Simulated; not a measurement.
# MoS2 (P-3m1): cost and accuracy of phonon frequencies

Wanted: the same phonon run on MoS2 (P-3m1) at several levels of theory.

Calculated with an electronic-structure code; DFT PBEsol, scalar-relativistic, plane waves, PAW; PAW set soft_1, in the first sound run; inputs show where later runs differ.

This is a report of a sequence of runs, with most program output left out.

## 1. Set-up

Symmetry: P-3m1, No. 164, trigonal system. Conventional cell: a = 3.227 Å, b = 3.227 Å, c = 6.312 Å, α = 90.00°, β = 90.00°, γ = 120.00°. Mo has 6 S at 2.42 Å nearest. Nearest to S lie 3 Mo at 2.42 Å. Farther neighbours and most contacts between anions are not listed.

## 2. Relaxation

The cell and atoms are relaxed, since residual forces and stress would shift the frequencies.

Contents of input.yaml:

```yaml
crystal:
  lattice:
    - [3.2274645616, 0.0, 0.0]
    - [-1.6137322808, 2.7950663001, 0.0]
    - [0.0, 0.0, 6.31247342]
  atoms:
    - { symbol: Mo, position: [0.0, 0.0, 0.5] }
    - { symbol: S, position: [0.33333333, 0.66666667, 0.25531932] }
    - { symbol: S, position: [0.66666667, 0.33333333, 0.74468068] }
kpoints:
  mp_grid: { grid: [15, 15, 8] }
hamiltonian:
  xc: pbesol
  pseudopotentials: { kind: paw, paw: { folder: soft_1 }, xc_functional: pbe }
scf:
  occupations: { method: gaussian, width: 0.1 }
output:
  forces: true
  stress: true
  eigenvalues: true
  write_density: true
  write_potential: true
  elf: true
  volumetric_format: npy
relax:
  adjacent_minimum: "off"
  f_tol: 0.005
  max_steps: 80
  cell: { stress_tol: 0.05 }
```

Run with:

```console
dft run input.yaml --threads 8 --pin off --max-ram 16384MiB --backend cpu --events-out ev --progress --plain --runs-dir out
```

Run time: 13 s. Hardware: 8 threads of Arm Neoverse V1, shared host; peak memory 0.53 GiB; 93 s of CPU time.

Step by step:

| step | energy less that of the first step (eV) | largest force component (eV/Å) | pressure (GPa) | volume (Å³) |
| --- | --- | --- | --- | --- |
| 1 | 0.0000 | 0.0047 | -3.34 | 56.94 |
| 2 | -0.0369 | 0.1083 | 1.80 | 50.94 |
| 3 | -0.0518 | 0.0243 | -0.40 | 53.39 |
| 4 | -0.0531 | 0.0007 | -0.10 | 52.82 |
| 5 | -0.0530 | 0.0818 | 0.50 | 52.51 |
| 6 | -0.0533 | 0.0001 | -0.06 | 52.68 |
| 7 | -0.0535 | 0.0018 | 0.03 | 52.31 |
| 8* | -0.0527 | 0.0021 | 0.03 | 52.31 |

Relaxation steps marked * repeat the geometry before them on a plane-wave basis chosen anew for their cell, so energy and pressure can jump there. Relaxation step 5 was tried and not accepted.

The run keeps the 12 symmetry operations that it works with, so distortions that break them were not tested.

| conventional cell, symmetrised | before | after | change |
| --- | --- | --- | --- |
| a (Å) | 3.227 | 3.141 | -2.7 % |
| b (Å) | 3.227 | 3.141 | -2.7 % |
| c (Å) | 6.312 | 6.124 | -3.0 % |
| volume (Å³/atom) | 18.98 | 17.44 | -8.1 % |

The atoms that moved most (Å, as changes of fractional coordinates times the final cell):

| atom | dx | dy | dz | length |
| --- | --- | --- | --- | --- |
| S2 | 0.000 | 0.000 | -0.088 | 0.088 |
| S3 | 0.000 | 0.000 | 0.088 | 0.088 |

The relaxed structure:

```xyz
3
Lattice="3.1408 0.0000 0.0000 -1.5704 2.7200 0.0000 0.0000 0.0000 6.1235" Properties=species:S:1:pos:R:3 pbc="T T T"
Mo    0.0000    0.0000    3.0618
S     0.0000    1.8133    1.4756
S     1.5704    0.9067    4.6479
```

Numbers from this step:

```
pressure          : 0.02632 GPa
volume per atom   : 17.44 Å³
gap on the k-mesh : 0 eV
```

ELF in the ac plane at fractional y = 0.000, with atoms of Mo within 0.2 Å of it. It is the smooth field of the valence electrons, not physical close to the nuclei.

Ten even steps from '0' (0.01) to '9' (0.79), each cell a mean:
```
0000011111110000
0000134555431000
0001367888763100
0013579999975310
1124689999986421
1234789999987432
2224689999986422
3323468888864323
6653235777532356
8886323555323688
7898522343225898
4689632333236986
6798622333226897
8887423454324788
7653235676532356
3332457888754233
2224689999986422
1234789999987432
1124689999986421
0113589999985311
0002468999864200
0001235666532100
0000012222210000
0000000000000000
```
Columns run along a (3.1 Å), rows up along c (6.1 Å). Atoms in or near the plane, at fractional coordinates: Mo at (0.00, 0.50).

Electrostatic potential energy in the ac plane at fractional y = 0.000, with atoms of Mo within 0.2 Å of it. With pseudopotentials it is smooth inside the atoms' cores, unlike the true potential.

Ten even steps from '_' (-61 eV) to '@' (16 eV), each cell a mean:
```
@@@@@@@@@@@@@@@@@@@@@@@@@@@@@@@@
@@@@@@@@@@@@@@@@@@@@@@@@@@@@@@@@
@@@@@@@@@@@@@@@@@@@@@@@@@@@@@@@@
@@@@@@@@@@@@@@%%%%%%@@@@@@@@@@@@
@@@@@@@@@@@@%%%%%%%%%%@@@@@@@@@@
@@@@@@@@@@@@%%%%%%%%%%@@@@@@@@@@
@@@@@@@@@@@@%%%%%%%%%%@@@@@@@@@@
####%%%%%%@@@@%%%%%%@@@@%%%%%%##
==++**##%%%%@@@@@@@@@@%%%%##**++
..::--++##%%@@@@@@@@@@%%##++--::
______::++##%%@@@@@@%%##++::____
______::==##%%@@@@@@%%##==::____
______::++##%%@@@@@@%%##++::____
__..::==**%%%%@@@@@@%%%%**==::..
====++**%%%%@@@@@@@@@@%%%%**++==
######%%%%@@@@@@@@@@@@@@%%%%####
%%%%@@@@@@@@%%%%%%%%%%@@@@@@@@%%
@@@@@@@@@@@@%%%%%%%%%%@@@@@@@@@@
@@@@@@@@@@@@%%%%%%%%%%@@@@@@@@@@
@@@@@@@@@@@@@@%%%%%%@@@@@@@@@@@@
@@@@@@@@@@@@@@@@@@@@@@@@@@@@@@@@
@@@@@@@@@@@@@@@@@@@@@@@@@@@@@@@@
@@@@@@@@@@@@@@@@@@@@@@@@@@@@@@@@
@@@@@@@@@@@@@@@@@@@@@@@@@@@@@@@@
```
Columns run along a (3.1 Å; values clipped at the 3rd and 97th percentile), rows up along c (6.1 Å). Atoms in or near the plane, at fractional coordinates: Mo at (0.00, 0.50).

Valence density in the ac plane at fractional y = 0.000, with atoms of Mo within 0.2 Å of it. It is the smooth field of the valence electrons, not physical close to the nuclei.

Ten steps, logarithmic in the rise over the least value, from '0' (0.0 e/Å³) to '9' (7.0 e/Å³), each cell a mean:
```
0000011111110000
0000111222111000
0011122333221110
1112233343332211
1122334444433221
2223344444443322
3333344444443333
4444444444444444
7665443333344566
8886543333345688
9998643333346899
9998643333346899
9998643333346899
9987543333345789
7765443333344567
5544444444444445
3333344444443333
2223344444443322
1222334444433222
1112233444332211
0011223333322110
0000112222211000
0000011111110000
0000001111100000
```
Columns run along a (3.1 Å), rows up along c (6.1 Å). Atoms in or near the plane, at fractional coordinates: Mo at (0.00, 0.50).

In this step the volume went from 18.98 to 17.44 Å³/atom.

## 3. Bringing the structure to rest

The relaxation is repeated from its end on the same settings, as a check that it has come to rest.

input.yaml, the sections that differ from step 2:

```yaml
crystal:
  lattice:
    - [3.1407922973, 0.0, 0.0]
    - [-1.5703961486, 2.7200059175, 0.0]
    - [0.0, 0.0, 6.1235052473]
  atoms:
    - { symbol: Mo, position: [0.0, 0.0, 0.5] }
    - { symbol: S, position: [0.3333333333, 0.6666666667, 0.240969094] }
    - { symbol: S, position: [0.6666666667, 0.3333333333, 0.759030906] }
# kpoints, hamiltonian, scf, output, relax: as in step 2
```

It took 3.6 s on 8 threads; peak memory 0.49 GiB; 26 s of CPU time.

Little changed from the start: no atom moved by 0.005 Å and no cell edge by 0.1 %.

In this step the volume went from 17.44 to 17.44 Å³/atom.

## 4. Tight relaxation

Phonons need a cell at rest on their own settings, so the relaxation is repeated with tight tolerances on forces and stress on the k mesh and occupations of the first response run.

input.yaml, the sections that differ from step 3:

```yaml
scf:
  occupations: { method: methfessel_paxton, width: 0.2 }
output:
  forces: true
  stress: true
  eigenvalues: true
relax:
  adjacent_minimum: "off"
  f_tol: 0.001
  max_steps: 60
  cell: { stress_tol: 0.01 }
# crystal, kpoints, hamiltonian: as in step 3
```

The job ended after 11 s (8 threads; peak memory 0.5 GiB).

Little changed from the start: no atom moved by 0.005 Å and no cell edge by 0.1 %.

Numbers from this step:

```yaml
pressure: 0.001336 GPa
volume_per_atom: 17.43 Å³
```

The largest force component left is 0.24 meV/Å and the pressure is 0.001 GPa, within the tolerances set. The cell now holds 17.43 Å³/atom.

## 5. Phonons at this level, cutoff 420 eV, level PBEsol, PAW; PAW set soft 1

Phonons at the base level, against which the other rungs are read.

input.yaml, the sections that differ from step 4:

```yaml
crystal:
  lattice:
    - [3.1409476433, 0.0, 0.0]
    - [-1.5704738216, 2.7201404511, 0.0]
    - [0.0, 0.0, 6.1188468446]
  atoms:
    - { symbol: Mo, position: [0.0, 0.0, 0.5] }
    - { symbol: S, position: [0.3333333333, 0.6666666667, 0.240778117] }
    - { symbol: S, position: [0.6666666667, 0.3333333333, 0.759221883] }
output:
  eigenvalues: true
phonons:
  method: dfpt
# kpoints, hamiltonian, scf: as in step 4
# relax: removed
```

Run time: 28 s. Hardware: 8 threads; peak memory 1.4 GiB.

Numbers from this step:

```yaml
sum_rule_residual_before_enforcement: 3.10e-5 eV/Å²
point_group: -3m
highest_optical_mode_at_the_zone_centre_no_lo_to_term: 398.3 cm⁻¹
lowest_optical_zone_centre_mode: 221.7 cm⁻¹
```

Patterns of degenerate modes are one choice out of their space. Modes at Γ, with each element's share of the kinetic energy:

| mode | frequency (cm⁻¹) | symmetry | Mo % | S % |
| --- | --- | --- | --- | --- |
| 1 | 0.0 | acoustic | 60 | 40 |
| 2 | 0.0 | acoustic | 60 | 40 |
| 3 | 0.0 | acoustic | 60 | 40 |
| 4 | 221.7 | Eu | 40 | 60 |
| 5 | 221.7 | Eu | 40 | 60 |
| 6 | 266.1 | Eg | 0 | 100 |
| 7 | 266.1 | Eg | 0 | 100 |
| 8 | 372.9 | A1g | 0 | 100 |
| 9 | 398.3 | A2u | 40 | 60 |

Displacements in mode 5 (221.7 cm⁻¹), the largest set to 1:
```
Mo1  0.00  0.67  0.00
S2   0.00 -1.00  0.00
S3   0.00 -1.00  0.00
```

Displacements in mode 7 (266.1 cm⁻¹), the largest set to 1:
```
Mo1  0.00  0.00  0.00
S2  -0.12 -1.00  0.00
S3   0.12  1.00  0.00
```

Acoustic zeros apart, the lowest mode solved is real, 222 cm⁻¹.

## 6. Relaxation at the next level, cutoff 420 eV, level LDA, PAW; PAW set soft 1

LDA is the simplest rung. It overbinds, so a smaller cell is to be expected. The cell is relaxed at this level first, starting from the base cell; the level goes from PBEsol, PAW; PAW set soft_1 to LDA, PAW; PAW set soft_1.

This step: DFT LDA, scalar-relativistic, plane waves, PAW; PAW set soft_1.

input.yaml: that of step 5 with these lines changed.

```diff
@@ -12,3 +12,3 @@
 hamiltonian:
-  xc: pbesol
+  xc: lda
   pseudopotentials: { kind: paw, paw: { folder: soft_1 }, xc_functional: pbe }
@@ -17,4 +17,9 @@
 output:
+  forces: true
+  stress: true
   eigenvalues: true
-phonons:
-  method: dfpt
+relax:
+  adjacent_minimum: "off"
+  f_tol: 0.001
+  max_steps: 60
+  cell: { stress_tol: 0.01 }
```

Elapsed: 16 s, on 8 threads; peak memory 0.51 GiB; 1.9 min of CPU time.

Relaxation path:

| step | energy less that of the first step (eV) | largest force component (eV/Å) | pressure (GPa) | volume (Å³) |
| --- | --- | --- | --- | --- |
| 1 | 0.0000 | 0.1668 | -2.78 | 52.28 |
| 2 | -0.0091 | 0.0590 | 1.47 | 49.00 |
| 3 | -0.0159 | 0.0234 | -0.11 | 50.18 |
| 4 | -0.0177 | 0.0136 | -0.11 | 49.96 |
| 5 | -0.0197 | 0.0116 | 0.14 | 49.21 |
| 6 | -0.0197 | 0.0005 | -0.01 | 49.40 |
| 7 | -0.0198 | 0.0001 | 0.00 | 49.37 |
| 8* | -0.0192 | 0.0000 | -0.01 | 49.37 |
| 9 | -0.0192 | 0.0073 | -0.05 | 49.36 |
| 10 | -0.0192 | 0.0001 | 0.00 | 49.36 |
| 11 | -0.0192 | 0.0000 | 0.00 | 49.35 |
| 12* | -0.0192 | 0.0000 | 0.00 | 49.35 |

Relaxation steps marked * repeat the geometry before them on a plane-wave basis chosen anew for their cell, so energy and pressure can jump there. Relaxation step 9 was tried and not accepted.

The run keeps the 12 symmetry operations that it works with, so distortions that break them were not tested.

| conventional cell, symmetrised | before | after | change |
| --- | --- | --- | --- |
| a (Å) | 3.141 | 3.143 | +0.1 % |
| b (Å) | 3.141 | 3.143 | +0.1 % |
| c (Å) | 6.119 | 5.769 | -5.7 % |
| volume (Å³/atom) | 17.43 | 16.45 | -5.6 % |

The atoms that moved most (Å, as changes of fractional coordinates times the final cell):

| atom | dx | dy | dz | length |
| --- | --- | --- | --- | --- |
| S2 | 0.000 | 0.000 | -0.070 | 0.070 |
| S3 | 0.000 | 0.000 | 0.070 | 0.070 |

The relaxed structure:

```
Mo S
1.0
     3.14297    0.00000    0.00000
    -1.57148    2.72189    0.00000
     0.00000    0.00000    5.76908
Mo S
1 2
Direct
  0.00000 0.00000 0.50000
  0.33333 0.66667 0.22860
  0.66667 0.33333 0.77140
```

Numbers from this step:

| Property | Result |
| --- | --- |
| pressure | -2.57e-4 GPa |
| volume per atom | 16.45 Å³ |

The volume is 16.45 Å³/atom, -5.6 % against the base level.

The cell shrank by 5.6 % in volume. From the first step to the last the energy fell by 0.019 eV, across changes of basis, and the largest move was 0.07 Å (S2 and 1 other atom alike).

## 7. Phonons at this level, cutoff 420 eV, level LDA, PAW; PAW set soft 1

Phonons at this level's own cell.

input.yaml, the sections that differ from step 6:

```yaml
crystal:
  lattice:
    - [3.1429654521, 0.0, 0.0]
    - [-1.571482726, 2.7218879247, 0.0]
    - [0.0, 0.0, 5.7690804547]
  atoms:
    - { symbol: Mo, position: [0.0, 0.0, 0.5] }
    - { symbol: S, position: [0.3333333333, 0.6666666667, 0.2286036968] }
    - { symbol: S, position: [0.6666666667, 0.3333333333, 0.7713963032] }
output:
  eigenvalues: true
phonons:
  method: dfpt
# kpoints, hamiltonian, scf: as in step 6
# relax: removed
```

Wall time 25 s (8 threads); peak memory 1.3 GiB.

The highest optical mode at the zone centre (no LO-TO term) is 400.6 cm⁻¹, +2.3 cm⁻¹ against the base run, at a volume -5.6 % from the base. Acoustic zeros apart, the lowest mode solved is real, 221 cm⁻¹.

## 8. Relaxation at the next level, cutoff 500 eV, level r2SCAN, PAW; PAW set soft 1

The meta-GGA r2SCAN uses the kinetic energy density and often gives cells nearer experiment than a GGA. The cell is relaxed at this level first, starting from the base cell; the level goes from PBEsol, PAW; PAW set soft_1 to r2SCAN, PAW; PAW set soft_1, with a cutoff of 500 eV.

This step: DFT r2SCAN, scalar-relativistic, plane waves, PAW; PAW set soft_1.

Contents of input.yaml:

```yaml
crystal:
  lattice:
    - [3.1409476433, 0.0, 0.0]
    - [-1.5704738216, 2.7201404511, 0.0]
    - [0.0, 0.0, 6.1188468446]
  atoms:
    - { symbol: Mo, position: [0.0, 0.0, 0.5] }
    - { symbol: S, position: [0.3333333333, 0.6666666667, 0.240778117] }
    - { symbol: S, position: [0.6666666667, 0.3333333333, 0.759221883] }
kpoints:
  mp_grid: { grid: [15, 15, 8] }
hamiltonian:
  xc: r2scan
  pseudopotentials: { kind: paw, paw: { folder: soft_1 } }
scf:
  occupations: { method: methfessel_paxton, width: 0.2 }
output:
  forces: true
  stress: true
  eigenvalues: true
relax:
  adjacent_minimum: "off"
  f_tol: 0.001
  max_steps: 60
  cell: { stress_tol: 0.01 }
```

Run time: 22 s. Hardware: 8 threads; peak memory 0.66 GiB; 2.8 min of CPU time.

Step by step:

| step | energy less that of the first step (eV) | largest force component (eV/Å) | pressure (GPa) | volume (Å³) |
| --- | --- | --- | --- | --- |
| 1 | 0.0000 | 0.0292 | 4.28 | 52.28 |
| 2 | -0.0178 | 0.2964 | -0.98 | 60.08 |
| 3 | -0.0541 | 0.0191 | -0.19 | 57.10 |
| 4 | -0.0547 | 0.0048 | -0.03 | 56.61 |
| 5 | -0.0548 | 0.0060 | 0.04 | 56.48 |
| 6 | -0.0549 | 0.0026 | -0.02 | 56.38 |
| 7 | -0.0549 | 0.0001 | 0.00 | 56.35 |
| 8* | -0.0556 | 0.0001 | 0.00 | 56.35 |

Relaxation steps marked * repeat the geometry before them on a plane-wave basis chosen anew for their cell, so energy and pressure can jump there.

Forces are held to the 12 operations that the run works with; a distortion that breaks them can't arise in this run.

| conventional cell, symmetrised | before | after | change |
| --- | --- | --- | --- |
| a (Å) | 3.141 | 3.228 | +2.8 % |
| b (Å) | 3.141 | 3.228 | +2.8 % |
| c (Å) | 6.119 | 6.246 | +2.1 % |
| volume (Å³/atom) | 17.43 | 18.78 | +7.8 % |

The atoms that moved most (Å, as changes of fractional coordinates times the final cell):

| atom | dx | dy | dz | length |
| --- | --- | --- | --- | --- |
| S3 | 0.000 | 0.000 | -0.073 | 0.073 |
| S2 | 0.000 | 0.000 | 0.073 | 0.073 |

The relaxed structure:

```
Mo S
1.0
     3.22780    0.00000    0.00000
    -1.61390    2.79536    0.00000
     0.00000    0.00000    6.24562
Mo S
1 2
Direct
  0.00000 0.00000 0.50000
  0.33333 0.66667 0.25248
  0.66667 0.33333 0.74752
```

Numbers from this step:

```
pressure        : 0.004001 GPa
volume per atom : 18.78 Å³
```

The volume is 18.78 Å³/atom, +7.8 % against the base level.

## 9. Phonons at this level, cutoff 500 eV, level r2SCAN, PAW; PAW set soft 1

input.yaml, the sections that differ from step 8:

```yaml
crystal:
  lattice:
    - [3.2278011067, 0.0, 0.0]
    - [-1.6139005533, 2.7953577568, 0.0]
    - [0.0, 0.0, 6.2456219516]
  atoms:
    - { symbol: Mo, position: [0.0, 0.0, 0.5] }
    - { symbol: S, position: [0.3333333333, 0.6666666667, 0.2524810398] }
    - { symbol: S, position: [0.6666666667, 0.3333333333, 0.7475189602] }
output:
  eigenvalues: true
phonons:
  method: dfpt
# kpoints, hamiltonian, scf: as in step 8
# relax: removed
```

Elapsed: 2 min, on 8 threads; peak memory 2.3 GiB; 16 min of CPU time.

The highest optical mode at the zone centre (no LO-TO term) is 400.7 cm⁻¹, +2.4 cm⁻¹ against the base run, at a volume +7.8 % from the base. Acoustic zeros apart, the lowest mode solved is real, 206 cm⁻¹.

## 10. Side by side

Times are for 8 threads of Arm Neoverse V1, shared host. The series side by side:

| no. | level | highest optical mode at the zone centre (no LO-TO term) (cm⁻¹) | volume per atom (Å³) | lowest optical zone-centre mode (cm⁻¹) | time | memory (GiB) |
| --- | --- | --- | --- | --- | --- | --- |
| 1 | PBEsol, PAW; PAW set soft_1 | 398.3 | 17.43 | 221.7 | 28 s | 1.4 |
| 2 | LDA, PAW; PAW set soft_1 | 400.6 | 16.45 | 221.2 | 25 s | 1.3 |
| 3 | r2SCAN, PAW; PAW set soft_1 | 400.7 | 18.78 | 206.1 | 2 min | 2.3 |

## 11. The ladder

All rungs together, with their cost.

Cost is the CPU time of the rung's last relaxation and its phonon run. Ladder, by row:

| level | volume (Å³/atom) | gap on mesh (eV) | highest optical mode at Γ (cm⁻¹) | lowest solved mode, acoustic zeros apart (cm⁻¹) | highest frequency (cm⁻¹) | zero-point energy (eV/cell) | mean ε∞ | core-minutes |
| --- | --- | --- | --- | --- | --- | --- | --- | --- |
| PBEsol, PAW; PAW set soft_1 | 17.43 | 0 | 398.3 | 221.7 | – | – | – | 4.7 |
| LDA, PAW; PAW set soft_1 | 16.45 | 0 | 400.6 | 221.2 | – | – | – | 4.9 |
| r2SCAN, PAW; PAW set soft_1 | 18.78 | 0 | 400.7 | 206.1 | – | – | – | 18.5 |

## 12. Results

| Item | Value |
| --- | --- |
| highest optical mode at the zone centre (no LO-TO term), PBEsol, PAW; PAW set soft_1 | 398 cm⁻¹ |
| highest optical mode at the zone centre (no LO-TO term), LDA, PAW; PAW set soft_1 | 401 cm⁻¹ |
| highest optical mode at the zone centre (no LO-TO term), r2SCAN, PAW; PAW set soft_1 | 401 cm⁻¹ |

In words: By the CPU time of the phonon run, the cheapest rung within 2 % of the dearest one (r2SCAN, PAW; PAW set soft_1, 401 cm⁻¹) in this frequency is LDA, PAW; PAW set soft_1 (401 cm⁻¹). Cost alone does not say which rung is right; that takes a measurement or a higher method. Across the rungs the highest optical mode at the zone centre (no LO-TO term) spans 398 cm⁻¹ (PBEsol, PAW; PAW set soft_1) to 401 cm⁻¹ (r2SCAN, PAW; PAW set soft_1), a spread of 0.6 % of the base value, while the cell spans 16.45 (LDA, PAW; PAW set soft_1) to 18.78 Å³/atom (r2SCAN, PAW; PAW set soft_1). The phonon runs cost from 2.9 min (LDA, PAW; PAW set soft_1) to 16 min (r2SCAN, PAW; PAW set soft_1) of CPU time. The lowest optical mode at Γ spans 206 cm⁻¹ (r2SCAN, PAW; PAW set soft_1) to 222 cm⁻¹ (PBEsol, PAW; PAW set soft_1). With no gap, or one that is small against the smearing, the frequencies hang on the k mesh and the smearing, most of all near Kohn anomalies. The PAW files were made for PBE and serve the other functionals too. These are harmonic frequencies at zero temperature: anharmonic shifts, linewidths and thermal expansion are left out.

[Logs are printed without paths, hosts, clocks, repeated set-up lines and the standing remarks that a program may print on its own settings, such as how far it seeks lower states.]

[Hosts, paths, dates, database ids (printed as entryN), source tags and the programs' standing remarks are cut or masked in the printed files.]
